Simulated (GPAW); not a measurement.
## NaScSe2 (R-3m): refractive index against wavelength

The refractive index of NaScSe2 (R-3m) along x below the direct gap (1.94 eV on the mesh) is read from one computed spectrum, n = √(Re ε). x, y and z are the Cartesian axes of the input cell.

It takes space group R-3m (No. 166, trigonal). Conventional cell: a = 3.919 Å, b = 3.919 Å, c = 20.708 Å, α = 90.00°, β = 90.00°, γ = 120.00°. Around Se on site c lie 3 Sc at 2.72 Å and 3 Na at 2.98 Å. Around Sc on site b lie 6 Se at 2.72 Å. Na on site a has 6 Se at 2.98 Å as nearest neighbours.

Method: GPAW 26.7.0, PBE, RPA, k-mesh 9×9×9, local fields up to 60 eV, Lorentzian half width 0.15 eV.

Launch of the response step: `OMP_NUM_THREADS=1 python df.py`. The run took 18.1 min, its band step included, on 1 thread of Arm Neoverse V1 (shared host).

```
wavelength (nm)  photon energy E (eV)       n
           3000                 0.413  2.7272
           2000                 0.620  2.7487
           1550                 0.800       ?
           1310                 0.946  2.8052
           1064                 1.165  2.8639
```

In the single-oscillator model n² − 1 = E₀E_d/(E₀² − E²), so 1/(n² − 1) = E₀/E_d − E²/(E₀E_d) is linear in E².

Working, on the rows shown:

| x = E² (eV²) | y = 1/(n² − 1) |
| --- | --- |
| 0.170801 | 0.155337 |
| 0.384302 | 0.152547 |
| 0.895757 | 0.145578 |
| 1.35784 | 0.138852 |

Means: x̄ = 0.70218, ȳ = 0.14808. Σ(x − x̄)(y − ȳ) = -0.01181, Σ(x − x̄)² = 0.8508. Slope = -0.01181 / 0.8508 = -0.01388; intercept = ȳ − slope · x̄ = 0.15783. Turned back into n, the line misses the rows shown by at most 0.0016.

Question: What does the fit predict for the withheld row, and how well does it do?

Answer: At x = 0.63984 the line gives y = 0.14894, that is 2.7774. The run gave 2.7760, so the interpolation is off by 0.0014, 1.0 % of the range in the table.

Refitted with all rows, the slope is -0.01389 and the intercept 0.15787. These give E₀ = √(intercept/−slope) = 3.37 eV and E_d = E₀/intercept = 21.4 eV; E₀ is 1.7 times the direct gap. The electronic limit at long wavelengths, without lattice vibrations, is n = √(1 + 1/intercept) = 2.708. Excitons are left out; PBE gaps are as a rule too small. The values come from a sum over the points of one k-mesh and carry its error, which grows as the direct gap shrinks. This version of GPAW has incomplete matrix elements in the optical limit, which can lower ε − 1 by up to a tenth where first-row anions or d states rule. Spin-orbit coupling is left out.

[Logs are printed without paths, hosts, clocks, repeated set-up lines and the standing remarks that a program may print on its own settings, such as how far it seeks lower states.]
